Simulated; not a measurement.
# Charge state −1 of H_C in SiC (P6_3mc)

How does the lattice of SiC (P6_3mc) respond to H_C at charge −1, and which states lie at the filling edge? The model is a cell of 108 host atoms with 1 C taken out and 1 H put in.

Program: an electronic-structure code. Level of theory: plane-wave PAW DFT, r2SCAN and PBEsol; relaxation and single points of a defect supercell at fixed charge in a uniform background. Results are calculated unless marked as measured.

## (1) The starting structure

The cell holds 108 atoms: 54 Si, 53 C and 1 H. Cell: a = 9.236 Å, b = 9.236 Å, c = 15.108 Å, α = 90.0°, β = 90.0°, γ = 120.0°. It derives from SiC (space group P6_3mc). Nearest the centre at fractional (0.556, 0.444, 0.542): H59 at 0.00 Å, Si89 at 1.89 Å, Si53 at 1.89 Å, Si101 at 1.89 Å, Si51 at 1.89 Å, C23 at 3.08 Å, C47 at 3.08 Å, C11 at 3.08 Å. The cell carries charge −1.

Screening for the image-charge correction: ε∞ = (7.09, 7.09, 7.35), ε0 = (10.43, 10.43, 10.95), computed on the host (DFPT, PBEsol, on the r2SCAN cell), and a cell off the functional's own equilibrium shifts the ionic part.

The cell's shortest repeat is 9.2 Å.

The run is spin-polarised, with the moment locked to 2 μB.

## (2) Relaxing the atoms, r2SCAN

Each atom starts 0.05 Å or so off its site in a random direction: a symmetric start keeps its symmetry, and would miss off-centre moves and Jahn–Teller distortions. Forces are taken at one point at (¼, ¼, ¼). The cell holds 1 electron more than the neutral one, with a uniform background that keeps it neutral on the whole. The moment is locked at 2 μB to get this spin state; other moments, where tried, are runs of their own.

Contents of qm1_M2.relax/input.yaml:

```yaml
crystal:
  lattice:
    - [9.23599493, 0.0, 0.0]
    - [-4.61799746, 7.99860624, 0.0]
    - [0.0, 0.0, 15.1078644]
  atoms:
    - { symbol: Si, position: [0.11111111, 0.22222222, 0.8329854] }
    - { symbol: Si, position: [0.22222222, 0.11111111, 0.3329854] }
    - { symbol: Si, position: [0.22222222, 0.11111111, 0.66650102] }
[... 1 atom line left out ...]
    - { symbol: Si, position: [0.0, 0.0, 0.49972248] }
[... 3 atom lines left out ...]
    - { symbol: C, position: [0.11111111, 0.22222222, 0.70799668] }
[... 1 atom line left out ...]
    - { symbol: C, position: [0.22222222, 0.11111111, 0.54152848] }
[... 2 atom lines left out ...]
    - { symbol: Si, position: [0.22222222, 0.44444444, 0.3329854] }
    - { symbol: Si, position: [0.22222222, 0.44444444, 0.66650102] }
[... 1 atom line left out ...]
    - { symbol: Si, position: [0.0, 0.33333333, 0.49972248] }
[... 5 atom lines left out ...]
    - { symbol: C, position: [0.22222222, 0.44444444, 0.54152848] }
[... 5 atom lines left out ...]
    - { symbol: Si, position: [0.0, 0.66666667, 0.49972248] }
[... 2 atom lines left out ...]
    - { symbol: C, position: [0.0, 0.66666667, 0.37436694] }
[... 4 atom lines left out ...]
    - { symbol: Si, position: [0.44444444, 0.22222222, 0.8329854] }
    - { symbol: Si, position: [0.55555556, 0.11111111, 0.3329854] }
    - { symbol: Si, position: [0.55555556, 0.11111111, 0.66650102] }
[... 1 atom line left out ...]
    - { symbol: Si, position: [0.33333333, 0.0, 0.49972248] }
[... 2 atom lines left out ...]
    - { symbol: C, position: [0.33333333, 0.0, 0.37436694] }
    - { symbol: C, position: [0.44444444, 0.22222222, 0.70799668] }
[... 1 atom line left out ...]
    - { symbol: C, position: [0.55555556, 0.11111111, 0.54152848] }
[... 1 atom line left out ...]
    - { symbol: Si, position: [0.44444444, 0.55555556, 0.8329854] }
    - { symbol: Si, position: [0.55555556, 0.44444444, 0.3329854] }
    - { symbol: Si, position: [0.55555556, 0.44444444, 0.66650102] }
[... 1 atom line left out ...]
    - { symbol: Si, position: [0.33333333, 0.33333333, 0.49972248] }
[... 2 atom lines left out ...]
    - { symbol: C, position: [0.33333333, 0.33333333, 0.37436694] }
    - { symbol: C, position: [0.44444444, 0.55555556, 0.70799668] }
[... 1 atom line left out ...]
    - { symbol: H, position: [0.55555556, 0.44444444, 0.54152848] }
[... 2 atom lines left out ...]
    - { symbol: Si, position: [0.55555556, 0.77777778, 0.3329854] }
    - { symbol: Si, position: [0.55555556, 0.77777778, 0.66650102] }
[... 1 atom line left out ...]
    - { symbol: Si, position: [0.33333333, 0.66666667, 0.49972248] }
[... 2 atom lines left out ...]
    - { symbol: C, position: [0.33333333, 0.66666667, 0.37436694] }
[... 2 atom lines left out ...]
    - { symbol: C, position: [0.55555556, 0.77777778, 0.54152848] }
[... 5 atom lines left out ...]
    - { symbol: Si, position: [0.66666667, 0.0, 0.49972248] }
[... 3 atom lines left out ...]
    - { symbol: C, position: [0.77777778, 0.22222222, 0.70799668] }
[... 3 atom lines left out ...]
    - { symbol: Si, position: [0.77777778, 0.55555556, 0.8329854] }
    - { symbol: Si, position: [0.88888889, 0.44444444, 0.3329854] }
    - { symbol: Si, position: [0.88888889, 0.44444444, 0.66650102] }
[... 1 atom line left out ...]
    - { symbol: Si, position: [0.66666667, 0.33333333, 0.49972248] }
[... 2 atom lines left out ...]
    - { symbol: C, position: [0.66666667, 0.33333333, 0.37436694] }
    - { symbol: C, position: [0.77777778, 0.55555556, 0.70799668] }
[... 1 atom line left out ...]
    - { symbol: C, position: [0.88888889, 0.44444444, 0.54152848] }
[... 2 atom lines left out ...]
    - { symbol: Si, position: [0.88888889, 0.77777778, 0.3329854] }
    - { symbol: Si, position: [0.88888889, 0.77777778, 0.66650102] }
[... 1 atom line left out ...]
    - { symbol: Si, position: [0.66666667, 0.66666667, 0.49972248] }
[... 2 atom lines left out ...]
    - { symbol: C, position: [0.66666667, 0.66666667, 0.37436694] }
    - { symbol: C, position: [0.77777778, 0.88888889, 0.70799668] }
[... 1 atom line left out ...]
    - { symbol: C, position: [0.88888889, 0.77777778, 0.54152848] }
    - { symbol: C, position: [0.77777778, 0.88888889, 0.04152848] }
  host:
    repeats: [3, 3, 1]
    atoms:
      - { symbol: Si, position: [0.33333333, 0.66666667, 0.8329854] }
      - { symbol: Si, position: [0.66666667, 0.33333333, 0.3329854] }
      # ... 10 more atoms of the perfect host
total_charge: -1
basis:
  ecutwfc: 500
  xc_grid: 2
hamiltonian:
  xc: r2scan
  pseudopotentials: { kind: paw, paw: { folder: soft_1 } }
kpoints:
  mp_grid: { grid: [1, 1, 1], shift: [0.25, 0.25, 0.25] }
magnetization:
  spin_polarized: true
  initial_magnetization: 2
  spin_locking: { lock_magnetization: hard }
scf:
  occupations: { method: fixed }
  max_iter: 100
output:
  forces: true
  charged_corrections:
    epsilon: [7.09, 7.09, 7.35]
    static_epsilon: [10.43, 10.43, 10.95]
    defect_position: [0.555556, 0.444444, 0.541528]
relax:
  f_tol: 0.02
  max_steps: 80
  random_displacement: { amplitude: 0.05, seed: 4023 }
checkpoint:
  write: "../qm1_M2.relax.run"
  compress: false
  write_wavefunctions: true
  write_every: 100000
```

The run is started by

```
dft run input.yaml --threads 4 --pin off --max-ram 15073MiB --backend cpu --events-out ev --progress --plain --runs-dir out
```

Numbers of over 12 decimals in the logs are rounded to 6 here.

Output:

```text
[... repeated set-up lines and file paths are left out, and long positions are rounded to six places ...]
Warning: This run holds its total moment fixed (magnetization.spin_locking.lock_magnetization: hard) and mixes its density by anderson or broyden (scf.mixing.algorithm, typed or taken by auto). [...]
Engine: dft, aarch64-unknown-linux-gnu
Pseudopotentials: kind: paw
Pseudopotential: Si, paw, valence charge 4, recommended cutoff 500 eV (meta_gga), soft_1/Si.paw
Pseudopotential: C, paw, valence charge 4, recommended cutoff 500 eV (meta_gga), soft_1/C.paw
Pseudopotential: H, paw, valence charge 1, recommended cutoff 500 eV (meta_gga), soft_1/H.paw
Functional definition: r2SCAN
  parameter k0 = 0.174
  parameter k1 = 0.065
  parameter a1 = 4.9479
  exchange = r2scan_x(k0 = k0, k1 = k1, a1 = a1)
  correlation = r2scan_c
Crystal: 108 atoms, lattice volume = 1116.095 Å³
Basis set: ecut = 500 eV, 28399 PW (Γ), exchange–correlation on 144×144×240 points (8 copies of the dense FFT grid, shifted against one another)
Bands: 324, of which v1, the nominal top of the filled ones, is band 215 counted from 1 (214 counted from 0)
Symmetry: 1 space group operations
k-points: 1
Non-local potential: Si, projectors of the file, l = 0: 2, l = 1: 2, l = 2: 1
Non-local potential: C, projectors of the file, l = 0: 2, l = 1: 2, l = 2: 1
Non-local potential: H, projectors of the file, l = 0: 2, l = 1: 1
PAW form: soft (Blöchl's): semilocal exchange-correlation on the pseudo side does not see the compensation charge
PAW frozen core: Si, regenerated for the run's functional (the file was generated under x = pbe(κ = 0.804, μ = 0.219515), c = pbe(β = 0.066725))
PAW frozen core: C, regenerated for the run's functional (the file was generated under x = pbe(κ = 0.804, μ = 0.219515), c = pbe(β = 0.066725))
PAW one-centre angular grid: Si, 302 points (default); XC on 160 Gauss nodes
PAW one-centre angular grid: C, 302 points (default); XC on 219 of its mesh's 2255 points in the sphere
PAW one-centre angular grid: H, 302 points (default); XC on 160 Gauss nodes
Initial density: superposition of atomic densities (chi_scale 0.1, normalization cell)
Starting moments: Σ|m| = 2 μB on 108 of 108 sites
Initial wavefunctions: pseudopotential atomic-orbital guess
Functional: x = r2scan, c = r2scan; τ floored in thin density (d = 2e-4 eV/Å³)
SCF iter   1: F=—  HF=-47948.902126 eV  |F-HF|=—  |Δ(HF+E_count)|=         —  Δρ=7.12e-2 (↑7.05e-2 ↓7.12e-2)  dr2=2.78e2  dr2_τ=7.32e0  dr2_m=1.34e-1  M=2.000 μB ∫|m|=2.009 μB  β_m=1.20  ethr=3.10e-3  ⟨swp⟩=5.0  Hψ=2218  notcnv=0  defer=210
preconditioner: auto → Resta (q_TF=auto, 2.327 Å⁻¹)  ε∞=3.8  [insulator: Δε(μ)=0.338 eV  Ē_g=13.697 eV  n_scr=244 (ndim 8)  ℏωp=23.0 eV  f_vac=0.000  ε∞_Penn≈3.8]
spin=Collinear: Resta preconditioning applied to the charge; magnetization (m = ρ↑ − ρ↓) channel mixes plain (no charge-response kernel on spin).
SCF iter   2: F=—  HF=-47894.933406 eV  |F-HF|=—  |Δ(HF+E_count)|=    5.40e1  Δρ=4.12e-2 (↑4.12e-2 ↓4.11e-2)  dr2=9.03e1  dr2_τ=3.77e-1  dr2_m=4.69e-3  M=2.000 μB ∫|m|=2.169 μB  β_m=1.20  ethr=3.10e-3  ⟨swp⟩=3.0  Hψ=1108  notcnv=0  defer=214  κ⁻¹=1.0e0(r=1)
SCF iter   3: F=—  HF=-47878.212687 eV  |F-HF|=—  |Δ(HF+E_count)|=    1.67e1  Δρ=1.56e-2 (↑1.56e-2 ↓1.56e-2)  dr2=7.54e0  dr2_τ=3.39e-2  dr2_m=1.83e-3  M=2.000 μB ∫|m|=2.300 μB  β_m=1.20  ethr=3.10e-3  ⟨swp⟩=3.0  Hψ=999  notcnv=0  defer=212  κ⁻¹=6.2e-2(r=2)
SCF iter   4: F=—  HF=-47878.965853 eV  |F-HF|=—  |Δ(HF+E_count)|=   7.53e-1  Δρ=1.03e-2 (↑1.03e-2 ↓1.03e-2)  dr2=2.69e0  dr2_τ=1.44e-2  dr2_m=2.79e-4  M=2.000 μB ∫|m|=2.275 μB  β_m=1.20  ethr=1.75e-3  ⟨swp⟩=2.5  Hψ=919  notcnv=0  defer=214  κ⁻¹=3.5e-3(r=3)
SCF iter   5: F=—  HF=-47879.418993 eV  |F-HF|=—  |Δ(HF+E_count)|=   4.53e-1  Δρ=1.22e-3 (↑1.22e-3 ↓1.12e-3)  dr2=4.37e-2  dr2_τ=7.45e-4  dr2_m=6.54e-4  M=2.000 μB ∫|m|=2.243 μB  β_m=1.20  ethr=6.24e-4  ⟨swp⟩=2.0  Hψ=771  notcnv=0  defer=213  κ⁻¹=7.5e-5(r=4)
SCF iter   6: F=—  HF=-47879.422276 eV  |F-HF|=—  |Δ(HF+E_count)|=   3.28e-3  Δρ=6.99e-4 (↑6.73e-4 ↓6.99e-4)  dr2=1.48e-2  dr2_τ=8.42e-5  dr2_m=8.27e-5  M=2.000 μB ∫|m|=2.252 μB  β_m=1.20  ethr=1.02e-5  ⟨swp⟩=2.0  Hψ=770  notcnv=0  defer=214  κ⁻¹=5.2e-5(r=5)
SCF iter   7: F=—  HF=-47879.424953 eV  |F-HF|=—  |Δ(HF+E_count)|=   2.68e-3  Δρ=3.37e-4 (↑3.28e-4 ↓3.37e-4)  dr2=2.97e-3  dr2_τ=1.74e-5  dr2_m=2.47e-5  M=2.000 μB ∫|m|=2.253 μB  β_m=1.20  ethr=3.45e-6  ⟨swp⟩=2.0  Hψ=770  notcnv=0  defer=214  κ⁻¹=7.5e-6(r=6)
SCF iter   8: F=—  HF=-47879.425402 eV  |F-HF|=—  |Δ(HF+E_count)|=   4.49e-4  Δρ=1.65e-4 (↑1.63e-4 ↓1.65e-4)  dr2=7.48e-4  dr2_τ=5.31e-6  dr2_m=9.13e-6  M=2.000 μB ∫|m|=2.246 μB  β_m=1.20  ethr=6.90e-7  ⟨swp⟩=2.0  Hψ=982  notcnv=0  defer=214  κ⁻¹=3.3e-6(r=7)
SCF iter   9: F=—  HF=-47879.425777 eV  |F-HF|=—  |Δ(HF+E_count)|=   3.75e-4  Δρ=3.60e-5 (↑3.24e-5 ↓3.60e-5)  dr2=4.93e-5  dr2_τ=3.15e-7  dr2_m=1.44e-6  M=2.000 μB ∫|m|=2.243 μB  β_m=1.20  ethr=1.74e-7  ⟨swp⟩=2.0  Hψ=766  notcnv=0  defer=214  κ⁻¹=3.0e-7(r=8)
SCF iter  10: F=—  HF=-47879.425783 eV  |F-HF|=—  |Δ(HF+E_count)|=   6.01e-6  Δρ=1.78e-5 (↑1.76e-5 ↓1.78e-5)  dr2=1.02e-5  dr2_τ=7.85e-8  dr2_m=7.46e-8  M=2.000 μB ∫|m|=2.245 μB  β_m=1.20  ethr=2.33e-9  ⟨swp⟩=4.5  Hψ=1841  notcnv=0  κ⁻¹=1.5e-7(r=8)
SCF iter  11: F=-47879.425779 eV  HF=-47879.425780 eV  |F-HF|=3.86e-7  |Δ(HF+E_count)|=   3.76e-6  Δρ=9.15e-6 (↑9.15e-6 ↓9.10e-6)  dr2=2.39e-6  dr2_τ=1.63e-8  dr2_m=4.01e-8  M=2.000 μB ∫|m|=2.245 μB  ethr=2.33e-9  ⟨swp⟩=4.0  Hψ=1492  notcnv=0
SCF 1 converged in 11 iterations: F = -47879.425779 eV  dr2 = 2.39e-6
  greatest PAW one-centre occupation: 0.671 electrons in one spin orbital (limit 2), on the C atom at site 22 (counted from 0), in its partial waves of l = 0
relax step   1: F+E_penalty+E_count = -47879.42577918 eV  Δ(F+E_penalty+E_count) = +0.000e0 eV  max|allowed force component| = 2.364e0 eV/Å  Δτ_max = 0.0000 Å  (11 SCF iters, dr2 threshold 1.00e-5 eV, accepted)
[... the SCF cycles and remarks between the steps are left out from here to the last step ...]
relax step   2: F+E_penalty+E_count = -47882.45663496 eV  Δ(F+E_penalty+E_count) = -3.031e0 eV  max|allowed force component| = 1.308e0 eV/Å  Δτ_max = 0.0769 Å  (8 SCF iters, dr2 threshold 1.00e-4 eV, accepted)
relax step   3: F+E_penalty+E_count = -47883.45380419 eV  Δ(F+E_penalty+E_count) = -9.972e-1 eV  max|allowed force component| = 9.295e-1 eV/Å  Δτ_max = 0.1754 Å  (7 SCF iters, dr2 threshold 1.00e-4 eV, accepted)
[...]
SCF iter   2: F=—  HF=-47884.010633 eV  |F-HF|=—  |Δ(HF+E_count)|=   1.02e-4  Δρ=9.28e-5 (↑8.90e-5 ↓9.28e-5)  dr2=2.70e-4  dr2_τ=6.38e-7  dr2_m=7.27e-7  M=2.000 μB ∫|m|=2.217 μB  β_m=1.20  ethr=1.09e-7  ⟨swp⟩=2.0  Hψ=989  notcnv=0  defer=214  κ⁻¹=1.0e0(r=1)
SCF iter   3: F=—  HF=-47884.010591 eV  |F-HF|=—  |Δ(HF+E_count)|=   4.23e-5  Δρ=4.29e-5 (↑4.29e-5 ↓4.21e-5)  dr2=5.71e-5  dr2_τ=1.75e-7  dr2_m=2.77e-7  M=2.000 μB ∫|m|=2.218 μB  β_m=1.20  ethr=6.27e-8  ⟨swp⟩=2.0  Hψ=766  notcnv=0  defer=207  κ⁻¹=2.8e-1(r=2)
SCF iter   4: F=—  HF=-47884.010164 eV  |F-HF|=—  |Δ(HF+E_count)|=   4.27e-4  Δρ=1.10e-5 (↑1.09e-5 ↓1.10e-5)  dr2=3.87e-6  dr2_τ=1.78e-8  dr2_m=1.68e-7  M=2.000 μB ∫|m|=2.218 μB  β_m=1.20  ethr=1.33e-8  ⟨swp⟩=2.0  Hψ=766  notcnv=0  defer=207  κ⁻¹=1.2e-2(r=3)
SCF iter   5: F=—  HF=-47884.010165 eV  |F-HF|=—  |Δ(HF+E_count)|=   1.67e-6  Δρ=5.49e-6 (↑5.09e-6 ↓5.49e-6)  dr2=9.29e-7  dr2_τ=4.15e-9  dr2_m=1.05e-8  M=2.000 μB ∫|m|=2.218 μB  β_m=1.20  ethr=9.00e-10  ⟨swp⟩=3.0  Hψ=1194  notcnv=0  defer=207  κ⁻¹=2.4e-3(r=4)
SCF iter   6: F=—  HF=-47884.010166 eV  |F-HF|=—  |Δ(HF+E_count)|=   2.46e-7  Δρ=2.62e-6 (↑2.39e-6 ↓2.62e-6)  dr2=1.67e-7  dr2_τ=1.03e-9  dr2_m=5.37e-9  M=2.000 μB ∫|m|=2.218 μB  β_m=1.20  ethr=2.16e-10  ⟨swp⟩=2.0  Hψ=766  notcnv=0  defer=207  κ⁻¹=7.3e-4(r=5)
SCF iter   7: F=-47884.010166 eV  HF=-47884.010166 eV  |F-HF|=1.97e-8  |Δ(HF+E_count)|=   1.01e-7  Δρ=1.33e-6 (↑1.33e-6 ↓1.30e-6)  dr2=5.24e-8  dr2_τ=3.15e-10  dr2_m=2.41e-10  M=2.000 μB ∫|m|=2.218 μB  ethr=2.33e-11  ⟨swp⟩=5.0  Hψ=1840  notcnv=0
SCF 19 converged in 7 iterations: F = -47884.010166 eV  dr2 = 5.24e-8
relax step  19: F+E_penalty+E_count = -47884.01016569 eV  Δ(F+E_penalty+E_count) = -3.193e-4 eV  max|allowed force component| = 8.501e-3 eV/Å  Δτ_max = 0.0095 Å  (7 SCF iters, accepted)
NSCF: frozen V_eff on 1 k-points
the band table was solved once a step of the walk had ended and its energy, with any forces and stress, was formed, with the checks that follow a solve (3389 applications of the Hamiltonian). They found nothing against the state; [...]
iter 1 solved again at ethr=1.22e-11 eV; its pass at ethr=3.10e-3 eV (dr2=5.24e-8 eV) is discarded
SCF iter   1: F=—  HF=-47884.010166 eV  |F-HF|=—  |Δ(HF+E_count)|=         —  Δρ=1.33e-6 (↑1.33e-6 ↓1.30e-6)  dr2=5.24e-8  dr2_τ=3.15e-10  dr2_m=2.41e-10  M=2.000 μB ∫|m|=2.218 μB  β_m=1.20  ethr=1.22e-11  ⟨swp⟩=1.0  Hψ=1800  notcnv=0
SCF iter   2: F=-47884.010166 eV  HF=-47884.010166 eV  |F-HF|=1.46e-8  |Δ(HF+E_count)|=   1.19e-8  Δρ=9.72e-7 (↑9.67e-7 ↓9.72e-7)  dr2=2.78e-8  dr2_τ=1.63e-10  dr2_m=1.38e-11  M=2.000 μB ∫|m|=2.218 μB  ethr=1.22e-11  ⟨swp⟩=3.0  Hψ=1410  notcnv=0
SCF 20 converged in 2 iterations: F = -47884.010166 eV  dr2 = 2.78e-8
NSCF: frozen V_eff on 1 k-points
the band table was solved once a step of the walk had ended and its energy, with any forces and stress, was formed, with the checks that follow a solve (2096 applications of the Hamiltonian). They found nothing against the state; [...]
SCF converged after 2 iterations
Stability not checked: this state was not tested for a lower state beside it, because the mixer in use, unlike msr1, does not test its closes by its own steps (another_mixer; see scf.mixing.algorithm and scf.lower_state_search)
Magnetization: 2.0000 μB (216.0000 up, 214.0000 down)
Absolute magnetization: 2.2234 μB (∫|ρ↑−ρ↓|, with the PAW one-centre terms)
Spin contamination: 0.0218 ħ² per cell (⟨S²⟩ above its minimum at these occupations)
Per-site moments (μB) at R_I (Å): [(9.47445086617836e-5, 0.776323), (0.00135047, 0.772891), (0.000935707, 0.775718), [... 105 left out ...]
Free energy (F): -47884.010166 eV
Harris-Foulkes:  -47884.010166 eV  (|F-HF|=1.46e-8)
Internal energy: -47884.010166 eV  (E = F + TS)
E sigma→0 (E₀):  -47884.010166 eV
Fermi energy:    11.218662 (↑ 11.218662, ↓ 9.913749) eV
--- Per-component energies (eV) ---
  E_band       = 1346.262947
  E_kinetic    = 7148.662173
  E_local      = -5132.888430  (includes V_loc(G=0)·N_el)
  E_nonlocal   = 2361.192549
  E_hartree    = 1748.696489
  E_xc         = -5449.448295
  E_vxc        = -6324.317115  (∫ρ·V_xc dr)
  E_paw        = -33373.719795  (= ΣΔE_a)
  E_vpaw       = -498.028779  (= ΣTr[D̂ρ^β])
  E_aug_tail   = 0.000715  (compensation charges beyond the density's cutoff)
  E_vtau       = 294.248653  (kinetic-family band-sum trace: ∫τ·v_τ [+ j·A + Jᵃ·Aᵃ] dr)
  E_ewald      = -15181.065169
  E_core_change = -5.440403  (= ΣΔE_core)
  E_smearing   = -0.000000  (= −TS)
  E_closure    = 0.000000  (closes the sum)
  E_deformation_potential = -17.999422  (in the stress; not in F)
  Σ components = -47884.010166   (vs F -47884.010166, Δ=0.00e0)
--- Forces (eV/Å), atoms counted from 1 ---
  atom   1  Si    -0.00006139     0.00026675    -0.00103055
  atom   2  Si     0.00046952     0.00043635     0.00004050
  [... 8 atoms left out ...]
  atom  11  C     -0.00359202    -0.00417608    -0.00238823
  [... 11 atoms left out ...]
  atom  23  C     -0.00754116     0.00145980    -0.00007242
  [... 23 atoms left out ...]
  atom  47  C      0.00141947     0.00528563    -0.00341259
  [... 3 atoms left out ...]
  atom  51  Si    -0.00410164    -0.00191771    -0.00519823
  [... 1 atom left out ...]
  atom  53  Si    -0.00274307     0.00859368     0.00127451
  [... 5 atoms left out ...]
  atom  59  H      0.00276709    -0.00022110     0.00090359
  [... 11 atoms left out ...]
  atom  71  C      0.00106314     0.00139166     0.00022775
  [... 17 atoms left out ...]
  atom  89  Si     0.00847497    -0.00196962    -0.00424989
  [... 11 atoms left out ...]
  atom 101  Si    -0.00336372    -0.00709557    -0.00419113
  [... 5 atoms left out ...]
  atom 107  C      0.00230519    -0.00181218     0.00025656
  [... 1 atom left out ...]
  max |Σ_I F_I| component: 8.71e-2 eV/Å
--- Charged-cell corrections in eV (Makov–Payne, q = -1.000 e, ε = [10.430, 10.430, 10.950]) ---
  F (periodic)     = -47884.010166  (uncorrected; the corrections below are reported, never added to it)
  E_corr1          = +0.166523  (monopole, q²α_M/2ε̄L, of the cell on which ε is isotropic)
  F Makov-Payne    = -47883.843643  (F + E_corr1; no measured alignment; for a localised charge, not one spread in a band: unchecked)
  no potential alignment in this run, which stands beside a crystal: run the host's input off dft write-host-input, and read the two finished runs by dft place-levels (neither reads a slab, a wire or a sheet, whose cell leaves a vacuum)
--- Band table (eV) ---
  k-point 0 ↑: bands = ["-6.5284", "-6.2105", "-6.0577", "-6.0193", [... 316 left out ...] "18.0354", "18.0605", "18.0929", "18.1248"]
  k-point 0 ↓: bands = ["-6.5188", "-6.1911", "-6.0492", "-6.0086", [... 316 left out ...] "18.0659", "18.0842", "18.1270", "18.1610"]
--- Relaxed structure (19 steps of the walk, 17 accepted, 0 SCFs on fresh bases) ---
  F+E_penalty+E_count = -47884.01016569 eV   max|allowed force component| = 8.501e-3 eV/Å
  atoms:
    - { symbol: Si, position: [0.112901, 0.223632, 0.832605] }
    - { symbol: Si, position: [0.220176, 0.111033, 0.332798] }
    [... 8 atoms left out ...]
    - { symbol: C, position: [0.216467, 0.107262, 0.541239] }
    [... 11 atoms left out ...]
    - { symbol: C, position: [0.222085, 0.445147, 0.541843] }
    [... 23 atoms left out ...]
    - { symbol: C, position: [0.556241, 0.110525, 0.541490] }
    [... 3 atoms left out ...]
    - { symbol: Si, position: [0.562546, 0.453560, 0.659997] }
    [... 1 atom left out ...]
    - { symbol: Si, position: [0.324717, 0.327662, 0.497538] }
    [... 5 atoms left out ...]
    - { symbol: H, position: [0.495598, 0.338728, 0.509492] }
    [... 11 atoms left out ...]
    - { symbol: C, position: [0.556246, 0.778602, 0.542336] }
    [... 17 atoms left out ...]
    - { symbol: Si, position: [0.667656, 0.335716, 0.500253] }
    [... 11 atoms left out ...]
    - { symbol: Si, position: [0.661401, 0.652814, 0.505923] }
    [... 5 atoms left out ...]
    - { symbol: C, position: [0.889794, 0.778947, 0.542375] }
    [... 1 atom left out ...]
```

Run time: 17 min. Hardware: 4 threads of Arm Neoverse V2, shared host; peak memory 5.2 GiB; 68 min of CPU time.

[end of part 1 of 3]

[Logs are printed without paths, hosts, clocks, repeated set-up lines and the standing remarks that a program may print on its own settings, such as how far it seeks lower states.]

[Hosts, paths, dates, database ids (printed as entryN), source tags and the programs' standing remarks are cut or masked in the printed files.]

[A defect's name tells the site on which it was built; relaxed atoms can leave that site.]

[For some hosts the program warned that the k-mesh of the response run may be too coarse for force constants and the static dielectric constant; such warnings are not shown here.]
